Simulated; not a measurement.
# I_F (0) in a 72-atom cell of MgF2 (P4_2/mnm), part 2 of 2

Wanted: the geometry of I_F at charge 0 in MgF2 (P4_2/mnm), and the states that it brings. We take a cell of 72 host atoms with 1 F taken out and 1 I put in.

Plane-wave PAW DFT, PBEsol; relaxation and single points of a defect supercell.

So far: Starting point; Geometry, PBEsol.

### Step 3. Levels and charges at this geometry

Level of this step: plane-wave PAW DFT, PBEsol; single point of a neutral defect supercell on the structure relaxed with PBEsol; PAW set soft_1.

The relaxed structure is kept and the sampling changed to a 2×2×2 shifted mesh. This run also reports how far each state near the gap is spread.

The sampling is now a 2×2×2 shifted mesh.

The input, q0.point/input.yaml:

```yaml
crystal:
  checkpoint: "../q0.relax.run"
  host: checkpoint
basis:
  ecutwfc: 420
  xc_grid: 2
hamiltonian:
  xc: pbesol
  pseudopotentials: { kind: paw, paw: { folder: soft_1 }, xc_functional: pbe }
kpoints:
  mp_grid: { grid: [2, 2, 2], shift: [0.5, 0.5, 0.5] }
scf:
  occupations: { method: fermi_dirac, width: 0.01 }
  max_iter: 100
output:
  forces: true
  eigenvalues: true
  charged_corrections:
    epsilon: [2.03, 2.03, 2.06]
    static_epsilon: [5.73, 5.73, 4.84]
    defect_position: [0.401731, 0.598269, 0.5]
  eigenstates: { localisation: true }
  populations: true
  band_densities: [{ bands: [v1, v1] }, { bands: [c1, c1] }]
  write_density: true
  write_potential: true
  volumetric_format: npy
checkpoint:
  read: "../q0.relax.run"
  write: "../q0.point.run"
  compress: false
  write_wavefunctions: false
  write_every: 100000
```

The run is started by

```bash
$ dft run input.yaml --threads 4 --pin off --max-ram 7536MiB --backend cpu --events-out ev --progress --plain --runs-dir out
```

Numbers of over 12 decimals in the logs are rounded to 6 here.

Output:

```text
[...]
crystal.checkpoint: the structure is that of <dir>, a `relax` run, at its step 7: its result, under pbesol at a charge of 0 e; 72 atoms read, 0 with a starting moment; crystal.structure_sha256 for this input is
[...]
Crystal: 72 atoms, lattice volume = 791.292 Å³
Basis set: ecut = 420 eV, 15483 PW (Γ), exchange–correlation on 128×128×128 points (8 copies of the dense FFT grid, shifted against one another)
Bands: 365, of which v1, the nominal top of the filled ones, is band 293 counted from 1 (292 counted from 0)
Symmetry: 1 space group operations
[...]
k-points: 4 of 8 (time reversal used)
[...]
Stability of the state it starts from, as read at its close in the unpolarized treatment: not read negative (Ritz values of 1 − χ₀K, real part plus size of imaginary part, from 1.1 to 1.5, by its mixing steps under no symmetry)
[...]
iter 1 solved again at ethr=6.34e-8 eV; its pass at ethr=3.10e-3 eV (dr2=3.72e-4 eV) is discarded
[...]
SCF iter   3: F=-91057.838922 eV  HF=-91057.838922 eV  |F-HF|=9.31e-9  |Δ(HF+E_count)|=   3.52e-7  Δρ=4.19e-6  dr2=6.87e-8  ethr=1.71e-11  ⟨swp⟩=13.8  Hψ=11726  notcnv=0
SCF 1 converged in 3 iterations: F = -91057.838922 eV  dr2 = 6.87e-8
[...]
SCF converged after 3 iterations
Free energy (F): -91057.838922 eV
[...]
Internal energy: -91057.838922 eV  (E = F + TS)
E sigma→0 (E₀):  -91057.838922 eV
Fermi energy:    7.578919 eV
[...]
--- Forces (eV/Å), atoms counted from 1 ---
  atom   1  Mg    -0.00086846    -0.00077187    -0.00044317
  atom   2  Mg     0.00100355     0.00274128    -0.00009893
  [... 6 atoms left out ...]
  atom   9  F     -0.00087522     0.00212477     0.00102292
  [... 5 atoms left out ...]
  atom  15  F     -0.00012637     0.00252169    -0.00110996
  [... 6 atoms left out ...]
  atom  22  F     -0.00041531     0.00106254     0.00042860
  [... 2 atoms left out ...]
  atom  25  Mg     0.00050199    -0.00271144    -0.00037765
  [... 2 atoms left out ...]
  atom  28  I      0.00500585    -0.00136006    -0.00005882
  atom  29  F      0.00182358     0.00003521    -0.00032337
  [... 5 atoms left out ...]
  atom  35  F      0.00251458    -0.00022715     0.00050367
  [... 12 atoms left out ...]
  atom  48  F     -0.00263994     0.00424397     0.00031421
  [... 13 atoms left out ...]
  atom  62  Mg     0.00098736    -0.00047624    -0.00042151
  [... 5 atoms left out ...]
  atom  68  Mg     0.00157621    -0.00031551     0.00073800
  [... 4 atoms left out ...]
  max |Σ_I F_I| component: 1.53e-5 eV/Å
--- Band table (eV) ---
[...]
[... further k-points left out ...]
--- Löwdin populations: 72 sites ---
  site symbol       q [e]
     0     Mg      8.3452
     1     Mg      8.3437
  [... 6 atoms left out ...]
     8      F      7.7768
  [... 5 atoms left out ...]
    14      F      7.7768
  [... 6 atoms left out ...]
    21      F      7.7765
  [... 2 atoms left out ...]
    24     Mg      8.3911
  [... 2 atoms left out ...]
    27      I     17.5165
    28      F      7.7766
  [... 5 atoms left out ...]
    34      F      7.7766
  [... 12 atoms left out ...]
    47      F      7.7789
  [... 13 atoms left out ...]
    61     Mg      8.3903
  [... 5 atoms left out ...]
    67     Mg      8.3903
  [... 4 atoms left out ...]
  spilling = 0.004350 (of n_electrons = 586.000000)
--- Band densities, each state counted as filled ---
  window                                       electrons  max residual (eV)  cut levels
  bands: [v1, v1]                               2.000000             2.2e-9           0
  bands: [c1, c1]                               2.000000             4.4e-4           0
```

The job ended after 70 s (4 threads of Arm Neoverse V2, shared host; peak memory 4.7 GiB; 4.6 min of CPU time).

In the SCF lines HF is the Harris–Foulkes energy and dr2 the Hartree energy of the density residual, in eV; the loop may stop once dr2 is under the threshold and the program's other checks hold. Hψ counts applications of the Hamiltonian.

Under PBEsol at a 2×2×2 shifted mesh the largest force component on this structure is 0.01 eV/Å.

From eigenstates.tsv, first k-point; energies on the run's zero. The participation number counts the atoms that a state is spread over, of 72; bands count from 0.

| spin | band | energy (eV) | occupation | participation | largest share on | share |
| --- | --- | --- | --- | --- | --- | --- |
| both | 287 | 2.400 | 2.00 | 22.3 | F27 | 0.13 |
| both | 288 | 2.435 | 2.00 | 22.6 | F70 | 0.09 |
| both | 289 | 2.564 | 2.00 | 31.4 | F23 | 0.06 |
| both | 290 | 4.456 | 2.00 | 3.9 | I28 | 0.48 |
| both | 291 | 4.804 | 2.00 | 2.8 | I28 | 0.58 |
| both | 292 | 4.903 | 2.00 | 2.5 | I28 | 0.62 |
| both | 293 | 10.261 | 0.00 | 70.5 | F45 | 0.02 |
| both | 294 | 11.432 | 0.00 | 54.8 | F60 | 0.04 |
| both | 295 | 11.485 | 0.00 | 57.5 | Mg61 | 0.03 |
| both | 296 | 11.572 | 0.00 | 62.4 | F53 | 0.03 |
| both | 297 | 12.285 | 0.00 | 50.3 | I28 | 0.04 |

Under PBEsol at the first k-point of a 2×2×2 shifted mesh, the highest filled state is spread over 2 of 72 atoms, and the lowest empty one, 5.36 eV above it, is spread over 70 of 72 atoms.

Valence electrons by atom (Löwdin), nearest atoms first, with the excess over far atoms of the same element, which can also hold differences between inequivalent host sites (the log counts sites from 0):

| atom | distance from the centre (Å) | electrons | excess |
| --- | --- | --- | --- |
| I28 | 0.59 | 17.516 | - |
| Mg62 | 2.36 | 8.390 | 0.046 |
| Mg68 | 2.36 | 8.390 | 0.046 |
| Mg25 | 2.51 | 8.391 | 0.046 |
| F48 | 2.71 | 7.779 | 0.003 |
| F9 | 2.89 | 7.777 | 0.001 |
| F15 | 2.89 | 7.777 | 0.001 |
| F29 | 2.97 | 7.777 | 0.000 |

Smooth density of the highest filled band in the ab plane at fractional z = 0.500, through the centre, with atoms of Mg and F and I within 0.45 Å of it.

Ten even steps from '_' (0.00 Å⁻³) to '@' (0.45 Å⁻³), each cell a mean:
```
______________________________..==..________________
____________________________..==**..________________
____________________________..@@==__________________
______________________________..____________________
______________________..::..________________________
____________________..==++++::..____________________
______________________++%%##++::____________________
______________......__++@@**==::____________________
______________..--==%%**..::::..____________________
______________..==++**==____________________________
______________..::==++--..__________________________
________________..::::::..__________________________
____________________________________________________
____________________________________________________
____________________________________________________
____________________________________________________
____________________________________________________
____________________________________________________
____________________________________________________
____________________________________________________
____________________________________________________
____________________________________________________
____________________________________________________
____________________________________________________
```
Columns run along a (9.3 Å), rows up along b (9.3 Å). Atoms in or near the plane, at fractional coordinates: Mg at (0.25, 0.25), F at (0.40, 0.10), F at (0.10, 0.40), Mg at (0.20, 0.77), I at (0.43, 0.65), F at (0.07, 0.92), Mg at (0.75, 0.24), F at (0.90, 0.11), F at (0.60, 0.38), Mg at (0.75, 0.75), F at (0.91, 0.60), F at (0.61, 0.92).

Smooth density of the lowest empty band in the ab plane at fractional z = 0.500, through the centre, with atoms of Mg and F and I within 0.45 Å of it.

Ten steps, logarithmic in the rise over the least value, from '_' (-0.07 × 1e-2 Å⁻³) to '@' (2.78 × 1e-2 Å⁻³), each cell a mean:
```
--****====++++++++++++++++==--**##==--++++++++++====
++@@@@**--++++++++++++++++==++@@@@##--++++++++++++--
==%%%%++--++**++++++++++++--==%%%%++==++******++++==
======----==++++++========----======++++********++++
++++++====++++====------------==++++++++++********++
******++++++==----====++====--++****++****++********
********++==----==++******++====++**++**++++++++++++
++******++++==--==**==..++**====++**++++++==========
==++******++==--==**++__==**==--==++****++==++%%%%++
==++****++++++==--++********==--==++++++++--**@@@@++
==++++++++++++==--==++++++==----==++++++++====##**==
++========++++++====------------==++++++++++========
====++++--==++++++++======--------==++++****++++++++
--**@@%%++==++****++++++==--==****====++**********++
--##@@@@++==********++++++--++@@@@**==++**********++
====**++--++**********++++==++%%%%++==++**********++
++======++++++++******++++==--====--==++++**********
++++++**++++****++**++++++++++========**++++********
++********++++++++++====++++++++**++++++++==++==++++
++++********++++==--====--++++******++++==----======
==++**********++==**%%%%====++**********++--##@@%%--
==++++********++--##@@@@++==++++********++--%%@@%%==
==++++++++++++++====****--==++++++++++++++--==**++--
------==++++++++====--====++==----====++++====----==
```
Columns run along a (9.3 Å), rows up along b (9.3 Å). Atoms in or near the plane, at fractional coordinates: Mg at (0.25, 0.25), F at (0.40, 0.10), F at (0.10, 0.40), Mg at (0.20, 0.77), I at (0.43, 0.65), F at (0.07, 0.92), Mg at (0.75, 0.24), F at (0.90, 0.11), F at (0.60, 0.38), Mg at (0.75, 0.75), F at (0.91, 0.60), F at (0.61, 0.92).

Valence density in the ab plane at fractional z = 0.500, through the centre, with atoms of Mg and F and I within 0.45 Å of it. It is the smooth field of the valence electrons, not physical close to the nuclei.

Values in e/Å³, 13 rows by 16 columns, each cell a mean:
```
 3  7  1  0  0  0  0  0  1  6  5  0  0  0  0  0
 2  5  1  0  0  0  0  0  1  5  4  0  0  0  0  0
 0  0  5 15  1  0  0  0  0  0  0  4  6  0  0  0
 0  0  2  6  1  1  3  4  1  0  0  7 12  1  0  0
 0  0  0  0  0  1  9 11  2  0  0  0  0  1  6  3
 0  0  0  0  0  0  1  2  1  0  0  0  0  1  6  3
 0  1  1  0  0  0  0  0  0  0  0  0  0  0  0  0
 1  9  5  0  0  0  0  0  1  7  4  0  0  0  0  0
 0  2  1  1  1  0  0  0  1  5  3  1  1  0  0  0
 0  0  0  9 15  1  0  0  0  0  0  8 15  1  0  0
 0  0  0  1  2  1  2  1  0  0  0  2  4  1  2  1
 0  0  0  0  0  2 10  4  0  0  0  0  0  2 10  3
 0  0  0  0  0  0  2  1  0  0  0  0  0  1  2  1
```
Columns run along a (9.3 Å), rows up along b (9.3 Å). Atoms in or near the plane, at fractional coordinates: Mg at (0.25, 0.25), F at (0.40, 0.10), F at (0.10, 0.40), Mg at (0.20, 0.77), I at (0.43, 0.65), F at (0.07, 0.92), Mg at (0.75, 0.24), F at (0.90, 0.11), F at (0.60, 0.38), Mg at (0.75, 0.75), F at (0.91, 0.60), F at (0.61, 0.92).

From the caveats of place-levels on the PBEsol run of this state at a 2×2×2 shifted mesh, each cut to its opening words:

- charge 0: its displacements don't fall off away from the defect: farther atoms stand 0.08 Å off the host's places

### Step 4. Summary of results

| Item | Value |
| --- | --- |
| charge | 0 |
| total moment | none, the run has no spin polarisation |
| energy gained in the first finished relaxation of this state as set up | 9.97 eV, from the randomly displaced start |
| largest displacement from the ideal sites | 0.60 Å |
| neighbours of I28 | Mg 2.46, Mg 2.55, Mg 2.55, F 2.85, F 2.85, F 2.86, F 2.86 Å |
| move of I28 off its site | 0.60 Å |
| highest filled state at the first k-point | spread over 2 of 72 atoms |
| lowest empty state at the first k-point | 5.36 eV above it, spread over 70 of 72 atoms |

At charge 0 the cell relaxes by 9.97 eV from its start (a figure that depends in part on that start) in its first finished relaxation; after the last one (PBEsol) atoms stand up to 0.60 Å from the ideal sites; at the first k-point the highest filled state is spread over 2 of 72 atoms and the lowest empty one lies 5.36 eV above it. place-levels (PBEsol) holds charge 0 at 0 μB, and puts (+1/0) at 1.81 eV and (0/−1) at 6.93 eV (with band filling) above the valence top, with a gap of 6.89 eV. The energy fell by 9.965 eV from the randomly displaced start; against the sites as typed, I28 ends farthest off, by 0.60 Å, once the mean shift is taken out. Limits: PBEsol makes the gap too small and tends to spread out bound carriers; spin–orbit coupling, which can matter with heavy atoms, is left out.

[Logs are printed without paths, hosts, clocks, repeated set-up lines and the standing remarks that a program may print on its own settings, such as how far it seeks lower states.]

[Hosts, paths, dates, database ids (printed as entryN), source tags and the programs' standing remarks are cut or masked in the printed files.]

[A defect's name tells the site on which it was built; relaxed atoms can leave that site.]

[For some hosts the program warned that the k-mesh of the response run may be too coarse for force constants and the static dielectric constant; such warnings are not shown here.]
